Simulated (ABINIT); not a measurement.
## MgO (P6_3mc): bands and cutoff in G0W0 with ABINIT

What does each rung of G0W0 on MgO (P6_3mc) cost, and what does it buy?

Method: PBEsol and many-body steps on it, plane waves, in ABINIT 10.8.3.

## Step 1: Starting point

The structure is hexagonal, space group P6_3mc (No. 186). The conventional cell has a = 3.308 Å, b = 3.308 Å, c = 4.983 Å, α = 90.00°, β = 90.00°, γ = 120.00°. Mg has 4 O at 1.97 to 1.99 Å nearest. Nearest to O lie 4 Mg at 1.97 to 1.99 Å. Farther neighbours and most contacts between anions are not listed.

Structure file:

```cif
data_structure
_symmetry_space_group_name_H-M 'P6_3mc'
_symmetry_Int_Tables_number 186
_cell_length_a 3.3078
_cell_length_b 3.3078
_cell_length_c 4.9829
_cell_angle_alpha 90.000
_cell_angle_beta 90.000
_cell_angle_gamma 120.000
_cell_volume 47.22
loop_
_atom_site_label
_atom_site_type_symbol
_atom_site_symmetry_multiplicity
_atom_site_Wyckoff_symbol
_atom_site_fract_x
_atom_site_fract_y
_atom_site_fract_z
_atom_site_occupancy
Mg1 Mg 2 b 0.33333 0.66667 0.00216 1
O1 O 2 b 0.33333 0.66667 0.40244 1
```

The cell and positions are those that the Materials Project relaxed with its own functionals (PBE, PBE+U or r2SCAN), kept fixed. This is not the form that MgO usually takes at ambient conditions.

## Step 2: Empty states on the mesh, 3×3×4 mesh, 881 bands

This step: ABINIT 10.8.3; DFT, PBEsol, plane waves, norm-conserving pseudopotentials.

The sums over transitions need many empty states on a uniform mesh; this step solves for them.

Contents of run.abi:

```
acell 3*1.0 Angstrom
rprim 
  3.307786986490 0.000000000027 0.000000000000
  -1.653893493269 2.864627560595 0.000000000000
  0.000000000000 0.000000000000 4.982881670000
ntypat 2
znucl 12 8
natom 4
typat 1 1 2 2
xred 
  0.333333333333 0.666666666667 0.002159740000
  0.666666666667 0.333333333333 0.502159740000
  0.333333333333 0.666666666667 0.402440260000
  0.666666666667 0.333333333333 0.902440260000
pp_dirpath "pseudos"
pseudos "Mg.upf, O.upf"
ecut 38
ngkpt 3 3 4
nshiftk 1
shiftk 0 0 0
kptopt 1
chksymbreak 0
irdden 1
istwfk *1
nband 881
prtvol 0
optdriver 6
gwr_task "HDIAGO"
paral_kgb 0
occopt 1
indata_prefix "in"
outdata_prefix "out"
tmpdata_prefix "tmp"
```

The run is started by

```sh
OMP_NUM_THREADS=1 mpirun -n 4 abinit run.abi > log
```

Log:

```text
.Version 10.8.3 of ABINIT. v10.8.2 released Aug 2026.

 Symmetries : space group P6_3 m c (#186); Bravais hP (primitive hexag.)
[... echo of the input left out ...]
== DATASET  1 ==================================================================
-   mpi_nproc: 4, omp_nthreads: 1 (-1 if OMP is not activated)

--- !DatasetInfo
iteration_state: {dtset: 1, }
dimensions: {natom: 4, nkpt: 9, mband: 881, nsppol: 1, nspinor: 1, nspden: 1, mpw: 3588, }
cutoff_energies: {ecut:  38.0, pawecutdg:  -1.0, }
[...]
Direct band gap semiconductor
 Fundamental gap:     3.365 (eV)
   VBM:     2.259 (eV) at k: [ 0.0000E+00,  0.0000E+00,  0.0000E+00]
   CBM:     5.624 (eV) at k: [ 0.0000E+00,  0.0000E+00,  0.0000E+00]
 Direct gap:         3.365 (eV) at k: [ 0.0000E+00,  0.0000E+00,  0.0000E+00]

== END DATASET(S) ==============================================================
================================================================================

 -outvars: echo values of variables after computation  --------
           etotal      0.0000000000E+00
            nband         881
             nkpt           9
          spgroup         186
 [... the other variables as echoed above ...]

 Calculation completed.
```

It took 1.8 min on 4 MPI ranks of Arm Neoverse V2, shared host; peak memory 3.1 GiB.

This step gave:

| Item | Value |
| --- | --- |
| gap | 3.365 eV |
| k of the valence top | 0, 0, 0 |
| k of the conduction bottom | 0, 0, 0 |
| least direct gap | 3.365 eV |
| k points computed | 9 |
| lowest point of the top converged band, above the valence top | 385.4041 eV |

On this mesh the gap is 3.365 eV.

The density comes from a self-consistent run that is not shown.

## Step 3: Screening, 3×3×4 mesh, 186 bands, screening to 170.3 eV

The RPA dielectric matrix is built and inverted for each q.

This step: RPA screening on PBEsol, plane waves, norm-conserving pseudopotentials.

Edit run.abi of step 2 so:

```diff
@@ -22,10 +22,11 @@
 chksymbreak 0
-irdden 1
 istwfk *1
-nband 881
-prtvol 0
-optdriver 6
-gwr_task "HDIAGO"
-paral_kgb 0
 occopt 1
+irdwfk 1
+optdriver 3
+nband 186
+ecuteps 6.26
+inclvkb 2
+awtr 1
+symchi 1
 indata_prefix "in"
```

Log:

```text
.Version 10.8.3 of ABINIT. v10.8.2 released Aug 2026.

 Symmetries : space group P6_3 m c (#186); Bravais hP (primitive hexag.)
[... echo of the input left out ...]
== DATASET  1 ==================================================================
-   mpi_nproc: 4, omp_nthreads: 1 (-1 if OMP is not activated)

--- !DatasetInfo
iteration_state: {dtset: 1, }
dimensions: {natom: 4, nkpt: 9, mband: 186, nsppol: 1, nspinor: 1, nspden: 1, mpw: 3588, }
cutoff_energies: {ecut:  38.0, pawecutdg:  -1.0, }
electrons: {nelect:   3.20000000E+01, charge:   0.00000000E+00, occopt:   1.00000000E+00, tsmear:   1.00000000E-02, }

 SCREENING: Calculation of the susceptibility and dielectric matrices

 Based on a program developped by R.W. Godby, V. Olevano, G. Onida, and L. Reining.
 Incorporated in ABINIT by V. Olevano, G.-M. Rignanese, and M. Torrent.
.Using double precision arithmetic ; gwpc =  8

[... cell and pseudopotentials left out ...]
--------------------------------------------------------------------------------

 ==== K-mesh for the wavefunctions ====
 Number of points in the irreducible wedge :     9
[... list of points left out ...]
 Together with 12 symmetry operations and time-reversal symmetry
 yields    36 points in the full Brillouin Zone.

 ==== Q-mesh for the screening function ====
 Number of points in the irreducible wedge :     9
[... list of points left out ...]
 Together with 12 symmetry operations and time-reversal symmetry
 yields    36 points in the full Brillouin Zone.

 setmesh: FFT mesh size selected  =    24x   24x   40
          total number of points  =        23040

 vcoul_init : cutoff-mode = AUXILIARY_FUNCTION
 q-points for optical limit:   1
     1)      0.000010    0.000020    0.000030

- screening: taking advantage of time-reversal symmetry
- Maximum band index for partially occupied states nbvw = 16
- Remaining bands to be divided among processors   nbcw = 170
- Number of bands treated by each node ~42

 Number of electrons calculated from density =   32.0000; Expected =   32.0000
 average of density, n =  0.100431
 r_s =    1.3346
 omega_plasma =   30.5696 [eV]

 calculating chi0 at frequencies [eV] :
  1    0.000000E+00    0.000000E+00
  2    0.000000E+00    3.056956E+01

--------------------------------------------------------------------------------
  q-point number  1        q = ( 0.000000, 0.000000, 0.000000) [r.l.u.]
--------------------------------------------------------------------------------
[... chi0 elements left out ...]
 For q-point:  0.000010 0.000020 0.000030
  dielectric constant =   3.0748
  dielectric constant without local fields =   3.3225

  Average fulfillment of the sum rule on Im[epsilon] for q-point    1 :     71.45  [%]
[... wings left out ...]
  q-point number  2        q = ( 0.333333, 0.000000, 0.000000) [r.l.u.]
--------------------------------------------------------------------------------
[... chi0 elements left out ...]
  Average fulfillment of the sum rule on Im[epsilon] for q-point    2 :     75.59  [%]

 [... 7 further q-points ...]
```

Wall time 54 s (4 MPI ranks); peak memory 1.2 GiB.

This step gave:

```yaml
eps_infinity_with_local_fields_on_this_mesh_along_the_program_s_q_direction: 3.075
the_same_without_local_fields: 3.322
plasma_frequency: 30.57 eV
plane_waves_in_the_screening_matrix: 251
```

Local fields lower ε∞ by 7 %. On a Γ-centred mesh this coarse the value itself is usually too large, while a short band sum pulls it down.

## Step 4: 186 bands, 170.3 eV

The self-energy is evaluated for the states that the input lists, and the levels follow from it, in one-shot runs by the linearised quasiparticle equation.

This step: G0W0 on PBEsol, plane waves, norm-conserving pseudopotentials.

Edit run.abi of step 3 so:

```diff
@@ -25,8 +25,17 @@
 irdwfk 1
-optdriver 3
+optdriver 4
 nband 186
+gwcalctyp 0
+ecutsigx 38
+symsigma 1
+nkptgw 2
+kptgw 
+  0.0000000000 0.0000000000 0.0000000000
+  0.0000000000 0.0000000000 0.5000000000
+bdgw 
+  14 18
+  13 18
 ecuteps 6.26
-inclvkb 2
-awtr 1
-symchi 1
+irdscr 1
+ppmodel 1
 indata_prefix "in"
```

Log:

```text
.Version 10.8.3 of ABINIT. v10.8.2 released Aug 2026.

 Symmetries : space group P6_3 m c (#186); Bravais hP (primitive hexag.)
[... echo of the input left out ...]
== DATASET  1 ==================================================================
-   mpi_nproc: 4, omp_nthreads: 1 (-1 if OMP is not activated)

--- !DatasetInfo
iteration_state: {dtset: 1, }
dimensions: {natom: 4, nkpt: 9, mband: 186, nsppol: 1, nspinor: 1, nspden: 1, mpw: 3588, }
cutoff_energies: {ecut:  38.0, pawecutdg:  -1.0, }
electrons: {nelect:   3.20000000E+01, charge:   0.00000000E+00, occopt:   1.00000000E+00, tsmear:   1.00000000E-02, }

 SIGMA: Calculation of the GW corrections

 Based on a program developped by R.W. Godby, V. Olevano, G. Onida, and L. Reining.
 Incorporated in ABINIT by V. Olevano, G.-M. Rignanese, and M. Torrent.
.Using double precision arithmetic ; gwpc =  8

[... cell and pseudopotentials left out ...]
--------------------------------------------------------------------------------

 ==== K-mesh for the wavefunctions ====
 Number of points in the irreducible wedge :     9
[... list of points left out ...]
 Together with 12 symmetry operations and time-reversal symmetry
 yields    36 points in the full Brillouin Zone.

 ==== Q-mesh for screening function ====
 Number of points in the irreducible wedge :     9
[... list of points left out ...]
 Together with 12 symmetry operations and time-reversal symmetry
 yields    36 points in the full Brillouin Zone.

 vcoul_init : cutoff-mode = AUXILIARY_FUNCTION
 q-points for optical limit:   1
     1)      0.000010    0.000020    0.000030
 setmesh: FFT mesh size selected  =    32x   32x   54
          total number of points  =        55296

 Number of electrons calculated from density =   32.0000; Expected =   32.0000
 average of density, n =  0.100431
 r_s =    1.3346
 omega_plasma =   30.5696 [eV]

 === KS Band Gaps ===
  >>>> For spin  1
   Minimum direct gap =   3.3649 [eV], located at k-point      :   0.0000  0.0000  0.0000
   Fundamental gap    =   3.3649 [eV], Top of valence bands at :   0.0000  0.0000  0.0000
                                       Bottom of conduction at :   0.0000  0.0000  0.0000
 SIGMA fundamental parameters:
 PLASMON POLE MODEL  1
 number of plane-waves for SigmaX                 3549
 number of plane-waves for SigmaC and W            251
 number of plane-waves for wavefunctions          3549
 number of bands                                   186
 number of independent spin polarizations            1
 number of spinorial components                      1
 number of k-points in IBZ                           9
 number of q-points in IBZ                           9
 number of symmetry operations                      12
 number of k-points in BZ                           36
 number of q-points in BZ                           36
 number of frequencies for dSigma/dE                 9
 frequency step for dSigma/dE [eV]                0.25
 number of omega for Sigma on real axis              0
 max omega for Sigma on real axis  [eV]           0.00
 zcut for avoiding poles [eV]                     0.10

 EPSILON^-1 parameters (SCR file):
 dimension of the eps^-1 matrix on file            251
 dimension of the eps^-1 matrix used               251
 number of plane-waves for wavefunctions          3549
 number of bands                                   186
 number of q-points in IBZ                           9
 number of frequencies                               2
 number of real frequencies                          1
 number of imag frequencies                          1

 matrix elements of self-energy operator (all in [eV])

 Perturbative Calculation

--- !SelfEnergy_ee
iteration_state: {dtset: 1, }
kpoint     : [   0.000,    0.000,    0.000, ]
spin       : 1
KS_gap     :    3.365
QP_gap     :    5.385
Delta_QP_KS:    2.020
data: !SigmaeeData |
     Band     E0 <VxcDFT>   SigX SigC(E0)      Z dSigC/dE  Sig(E)    E-E0       E
       14   1.814 -19.089 -24.542   3.913   0.792  -0.263 -20.309  -1.219   0.595
       15   1.814 -19.089 -24.542   3.913   0.792  -0.263 -20.309  -1.219   0.595
       16   2.259 -19.446 -24.496   3.707   0.795  -0.258 -20.514  -1.068   1.191
       17   5.624 -10.881  -6.769  -3.001   0.857  -0.166  -9.928   0.952   6.576
       18  10.677 -10.755  -5.478  -3.773   0.856  -0.168  -9.468   1.287  11.965

--- !SelfEnergy_ee
iteration_state: {dtset: 1, }
kpoint     : [   0.000,    0.000,    0.500, ]
spin       : 1
KS_gap     :    6.505
QP_gap     :    9.009
Delta_QP_KS:    2.504
data: !SigmaeeData |
     Band     E0 <VxcDFT>   SigX SigC(E0)      Z dSigC/dE  Sig(E)    E-E0       E
       13   1.638 -18.955 -24.471   3.941   0.792  -0.263 -20.203  -1.248   0.391
       14   1.638 -18.955 -24.471   3.941   0.792  -0.263 -20.203  -1.248   0.391
       15   1.638 -18.955 -24.471   3.941   0.792  -0.263 -20.203  -1.248   0.391
       16   1.638 -18.955 -24.471   3.941   0.792  -0.263 -20.203  -1.248   0.391
       17   8.143 -12.734  -8.127  -3.117   0.843  -0.187 -11.478   1.256   9.399
       18   8.143 -12.734  -8.127  -3.117   0.843  -0.187 -11.478   1.256   9.399

== END DATASET(S) ==============================================================
================================================================================

 -outvars: echo values of variables after computation  --------
           etotal      0.0000000000E+00
            nband         186
             nkpt           9
          spgroup         186
 [... the other variables as echoed above ...]

 Calculation completed.
```

Run time: 14 s. Hardware: 4 MPI ranks; peak memory 1.1 GiB.

Numbers from this step:

```
G0W0 gap on the points computed              : 5.385 eV
starting gap on the mesh                     : 3.365 eV
k of the valence top                         : 0, 0, 0
k of the conduction bottom                   : 0, 0, 0
Z at the valence top                         : 0.795
Z at the conduction bottom                   : 0.857
least direct G0W0 gap on the computed points : 5.385 eV
```

The gap on the mesh goes from 3.36 eV to 5.38 eV, a correction of +2.02 eV.

## Step 5: Screening, 3×3×4 mesh, 274 bands, screening to 225.3 eV

This step: RPA screening on PBEsol, plane waves, norm-conserving pseudopotentials.

Edit run.abi of step 4 so:

```diff
@@ -25,17 +25,8 @@
 irdwfk 1
-optdriver 4
-nband 186
-gwcalctyp 0
-ecutsigx 38
-symsigma 1
-nkptgw 2
-kptgw 
-  0.0000000000 0.0000000000 0.0000000000
-  0.0000000000 0.0000000000 0.5000000000
-bdgw 
-  14 18
-  13 18
-ecuteps 6.26
-irdscr 1
-ppmodel 1
+optdriver 3
+nband 274
+ecuteps 8.28
+inclvkb 2
+awtr 1
+symchi 1
 indata_prefix "in"
```

Log:

```text
.Version 10.8.3 of ABINIT. v10.8.2 released Aug 2026.

 Symmetries : space group P6_3 m c (#186); Bravais hP (primitive hexag.)
[... echo of the input left out ...]
== DATASET  1 ==================================================================
-   mpi_nproc: 4, omp_nthreads: 1 (-1 if OMP is not activated)

--- !DatasetInfo
iteration_state: {dtset: 1, }
dimensions: {natom: 4, nkpt: 9, mband: 274, nsppol: 1, nspinor: 1, nspden: 1, mpw: 3588, }
cutoff_energies: {ecut:  38.0, pawecutdg:  -1.0, }
electrons: {nelect:   3.20000000E+01, charge:   0.00000000E+00, occopt:   1.00000000E+00, tsmear:   1.00000000E-02, }

 SCREENING: Calculation of the susceptibility and dielectric matrices

 Based on a program developped by R.W. Godby, V. Olevano, G. Onida, and L. Reining.
 Incorporated in ABINIT by V. Olevano, G.-M. Rignanese, and M. Torrent.
.Using double precision arithmetic ; gwpc =  8

[... cell and pseudopotentials left out ...]
--------------------------------------------------------------------------------

 ==== K-mesh for the wavefunctions ====
 Number of points in the irreducible wedge :     9
[... list of points left out ...]
 Together with 12 symmetry operations and time-reversal symmetry
 yields    36 points in the full Brillouin Zone.

 ==== Q-mesh for the screening function ====
 Number of points in the irreducible wedge :     9
[... list of points left out ...]
 Together with 12 symmetry operations and time-reversal symmetry
 yields    36 points in the full Brillouin Zone.

 setmesh: FFT mesh size selected  =    24x   24x   40
          total number of points  =        23040

 vcoul_init : cutoff-mode = AUXILIARY_FUNCTION
 q-points for optical limit:   1
     1)      0.000010    0.000020    0.000030

- screening: taking advantage of time-reversal symmetry
- Maximum band index for partially occupied states nbvw = 16
- Remaining bands to be divided among processors   nbcw = 258
- Number of bands treated by each node ~64

 Number of electrons calculated from density =   32.0000; Expected =   32.0000
 average of density, n =  0.100431
 r_s =    1.3346
 omega_plasma =   30.5696 [eV]

 calculating chi0 at frequencies [eV] :
  1    0.000000E+00    0.000000E+00
  2    0.000000E+00    3.056956E+01

--------------------------------------------------------------------------------
  q-point number  1        q = ( 0.000000, 0.000000, 0.000000) [r.l.u.]
--------------------------------------------------------------------------------
[... chi0 elements left out ...]
 For q-point:  0.000010 0.000020 0.000030
  dielectric constant =   3.0727
  dielectric constant without local fields =   3.3251

  Average fulfillment of the sum rule on Im[epsilon] for q-point    1 :     81.49  [%]
[... wings left out ...]
  q-point number  2        q = ( 0.333333, 0.000000, 0.000000) [r.l.u.]
--------------------------------------------------------------------------------
[... chi0 elements left out ...]
  Average fulfillment of the sum rule on Im[epsilon] for q-point    2 :     85.19  [%]

 [... 7 further q-points ...]
```

It took 1.8 min on 4 MPI ranks; peak memory 1.5 GiB; 7.1 min of CPU time.

This step gave:

- ε∞ with local fields, on this mesh, along the program's q direction: 3.073
- the same without local fields: 3.325
- plasma frequency: 30.57 eV
- plane waves in the screening matrix: 367

[end of part 1 of 2]

[Paths, hosts, dates, memory and timing lines, banners, echoed tables and standing remarks are left out of the program output.]

[Logs are printed without paths, hosts, clocks, repeated set-up lines and the standing remarks that a program may print on its own settings, such as how far it seeks lower states.]

[Runs of the session that timed out or met a known fault of the program may be left out.]

[Hosts, paths, dates, database ids (printed as entryN), source tags and the programs' standing remarks are cut or masked in the printed files.]

[G0W0 gaps are taken among the corrected bands and points alone; a level outside them can change the order at an edge.]

[Where the unnamed code stands beside ABINIT at settings called matched, ABINIT's density can come from a denser mesh and the files from another edition; pairs whose starting gaps differed by over 0.03 eV were left out, so agreement reads better than it is.]
